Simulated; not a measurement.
**G0W0 on several functionals: FeS2 (Pa-3)**

Aim: G0W0 for FeS2 (Pa-3) on several starting functionals, at one mesh, band count and screening cutoff.

Main program and level: unnamed code; G0W0 on several functionals, plane waves, PAW.

Report form: the programs' logs are mostly left out.

In doubt: one-shot GW on d or f shells is unsure, so the values of those runs are not to be relied on; masses and optical values from hybrid runs of this build are listed as unsure (step 4), which bears on the screening that GW takes from such a start.

### Step 1. Starting point

The structure is cubic, space group Pa-3 (No. 205). The conventional cell has a = 5.418 Å, b = 5.418 Å, c = 5.418 Å, α = 90.00°, β = 90.00°, γ = 90.00°. Nearest to Fe lie 6 S at 2.26 Å. Nearest to S lie 1 S at 2.16 Å and 3 Fe at 2.26 Å. Farther neighbours and most contacts between anions are not listed.

The cell and positions come from the Crystallography Open Database and are kept as given unless a step says otherwise. The default PAW set here is soft_2. Its files were made with PBE.

### Step 2. G0W0 on LDA

Now the one-shot GW correction: screening in the RPA, then the self-energy of the levels asked for.

This step: G0W0 on LDA, plane waves, PAW.

Input file input.yaml:

```yaml
crystal:
  lattice:
    - [5.4178, 0.0, 0.0]
    - [0.0, 5.4178, 0.0]
    - [0.0, 0.0, 5.4178]
  atoms:
    - { symbol: Fe, position: [0.0, 0.0, 0.0] }
    - { symbol: Fe, position: [0.5, 0.0, 0.5] }
    - { symbol: Fe, position: [0.5, 0.5, 0.0] }
    - { symbol: Fe, position: [0.0, 0.5, 0.5] }
    - { symbol: S, position: [0.38482, 0.38482, 0.38482] }
    - { symbol: S, position: [0.11518, 0.61518, 0.88482] }
    - { symbol: S, position: [0.88482, 0.11518, 0.61518] }
    - { symbol: S, position: [0.61518, 0.88482, 0.11518] }
    - { symbol: S, position: [0.61518, 0.61518, 0.61518] }
    - { symbol: S, position: [0.88482, 0.38482, 0.11518] }
    - { symbol: S, position: [0.11518, 0.88482, 0.38482] }
    - { symbol: S, position: [0.38482, 0.11518, 0.88482] }
kpoints:
  mp_grid: { grid: [4, 4, 4] }
hamiltonian:
  xc: lda
scf:
  occupations: { method: fixed }
gw:
  n_empty_bands: 872
  ecut_chi: 180.0
  qp_bands: [v4, c4]
  qp_kpoints: band_edges
  screening: { model: contour_deformation }
```

Run with:

```console
$ dft run input.yaml --threads 3 --pin off --max-ram 92160MiB --backend cuda --events-out ev --progress --plain --runs-dir out --devices 1 --max-vram 13GiB
```

Run time: 65 s. Hardware: 1 × NVIDIA H100 80GB HBM3 (shared by 6 runs) with 3 threads of AMD EPYC 7R13 (Zen 3), shared host; peak memory 3.5 GiB; 90 s of CPU time.

This step gave:

```yaml
bands_summed: 928
rpa_eps_infinity_on_this_mesh_eigenvalues: 21.61, 21.61, 21.61
plane_waves_in_the_screening_matrix: 895
q_points_in_the_mesh: 64
g0w0_gap_on_the_mesh: -0.003684 eV
k_of_the_valence_top: 0, 0, 0
k_of_the_conduction_bottom: 0, 0, 0
starting_gap_on_the_mesh: 0.5559 eV
z_at_the_valence_top: 0.6273
z_at_the_conduction_bottom: 0.7643
least_direct_g0w0_gap_on_the_computed_points: -0.003684 eV
```

The gap on the mesh goes from 0.56 eV to 0.00 eV, a correction of −0.56 eV, though a band edge has moved to another state.

### Step 3. G0W0 on PBE

The same correction from a different start measures what one shot leaves open.

This step: G0W0 on PBE, plane waves, PAW.

Changes to input.yaml since step 2:

```diff
@@ -21,3 +21,3 @@
 hamiltonian:
-  xc: lda
+  xc: pbe
 scf:
```

Elapsed: 1.9 min, on 1 × NVIDIA H100 80GB HBM3 (shared by 6 runs) with 3 threads; peak memory 3.5 GiB.

Numbers from this step:

```
bands summed                                 : 928
RPA ε∞ on this mesh (eigenvalues)            : 19.91, 19.91, 19.91
plane waves in the screening matrix          : 895
q-points in the mesh                         : 64
G0W0 gap on the mesh                         : 0.04149 eV
k of the valence top                         : 0, 0, 0
k of the conduction bottom                   : 0, 0, 0
starting gap on the mesh                     : 0.6039 eV
Z at the valence top                         : 0.6281
Z at the conduction bottom                   : 0.7657
least direct G0W0 gap on the computed points : 0.04149 eV
```

Against the run with 4×4×4 mesh, 872 empty bands, screening to 180 eV on LDA, the gap moves by +0.05 eV, while the start moved by +0.05 eV.

### Step 4. G0W0 on HSE06

This step: G0W0 on HSE06, plane waves, PAW.

Changes to input.yaml since step 3:

```diff
@@ -21,3 +21,3 @@
 hamiltonian:
-  xc: pbe
+  xc: hse06
 scf:
```

It took 3.7 min on 1 × NVIDIA H100 80GB HBM3 (shared by 6 runs) with 3 threads; peak memory 3.9 GiB; 4.8 min of CPU time.

Numbers from this step:

| Item | Value |
| --- | --- |
| bands summed | 928 |
| RPA ε∞ on this mesh (eigenvalues) | 8.561, 8.561, 8.561 |
| plane waves in the screening matrix | 895 |
| G0W0 gap on the mesh | 1.043 eV |
| k of the valence top | 0, 0, 0 |
| k of the conduction bottom | 0, 0, 0 |
| starting gap on the mesh | 2.210 eV |
| least direct G0W0 gap on the computed points | 1.043 eV |

Against the run with 4×4×4 mesh, 872 empty bands, screening to 180 eV on PBE, the gap moves by +1.00 eV, while the start moved by +1.61 eV.

### Step 5. The starts together

All on the 4×4×4 mesh with 872 empty bands and screening to 180 eV. Times are wall times on 1 × NVIDIA H100 80GB HBM3 (shared by 6 runs) with 3 threads of AMD EPYC 7R13 (Zen 3), shared host, good to a factor of about two.

```tsv
start	starting gap (eV)	shift (eV)	G0W0 gap (eV)	RPA ε∞ (harmonic mean)	Z (valence, conduction)	time
LDA	0.56	−0.56	0.00	21.61	0.63, 0.76	65 s
PBE	0.60	−0.56	0.04	19.91	0.63, 0.77	1.9 min
HSE06	2.21	−1.17	1.04	8.56	0.72, 0.81	3.7 min
```

The parts of the quasiparticle energy at the two band edges (eV; QP = start + Σx + Σc − Vxc):

```tsv
run	edge	start	Σx	Σc	Vxc	Z	QP
LDA	valence top	12.42	-35.25	6.03	-30.01	0.63	13.21
LDA	conduction bottom	13.01	-10.52	-3.86	-14.57	0.76	13.20
PBE	valence top	12.67	-35.52	6.28	-29.84	0.63	13.28
PBE	conduction bottom	13.31	-10.48	-3.81	-14.30	0.77	13.32
HSE06	valence top	11.41	-33.42	4.71	-29.85	0.72	12.56
HSE06	conduction bottom	13.62	-9.70	-3.99	-13.68	0.81	13.60
```

For a hybrid start, Vxc holds its share of exact exchange. Where G0W0 reorders the edges (LDA and PBE), the two states listed lie further apart at the start than the starting gap.

### Step 6. What came out

```yaml
g0w0_lda: 0.00 eV (start 0.56 eV)
g0w0_pbe: 0.04 eV (start 0.60 eV)
g0w0_hse06: 1.04 eV (start 2.21 eV)
known_limits: not at the basis limit; no spin polarisation; d states lean on the start; coarse k mesh
```

The starting gaps span 1.65 eV and the G0W0 gaps 1.05 eV. Between LDA and HSE06, 1.05 eV of the 1.65 eV survives, 63 %. HSE06 screens less than LDA (ε∞ 8.56 against 21.61). Of the 1.05 eV by which its G0W0 gap is higher, the correlation part gives +1.18 eV, and exchange with the one-particle terms, which follow the orbitals, −0.13 eV. On LDA, PBE and HSE06 the correction is negative: that start lies above its own G0W0 value. The smallest correction, −0.56 eV, is on LDA, the start nearest to reproducing itself, though another is as near within the errors. Bands and cutoff are finite, so the gap is not at the basis limit. The miss can reach some tenths of an eV and take either sign; the mesh is an error of its own. The 4×4×4 mesh is coarse for this cell (its supercell is 22 Å along the shortest edge). The RPA ε∞ on it, from the LDA start, is 21.61; such meshes misread the long-range screening, most where the gap is narrow. The runs have no spin polarisation. For a closed low-spin shell that is the natural state; where a d or f shell is open it is a constraint, and the gap is then not the crystal's own. With d states at the gap, one-shot GW leans hard on its start.

[Paths, hosts, dates, memory and timing lines, banners, echoed tables and standing remarks are left out of the program output.]

[Logs are printed without paths, hosts, clocks, repeated set-up lines and the standing remarks that a program may print on its own settings, such as how far it seeks lower states.]

[Runs of the session that timed out or met a known fault of the program may be left out.]

[Cells called generated may have been cut or substituted from an entry of the Crystallography Open Database or the Materials Project.]

[Hosts, paths, dates, database ids (printed as entryN), source tags and the programs' standing remarks are cut or masked in the printed files.]
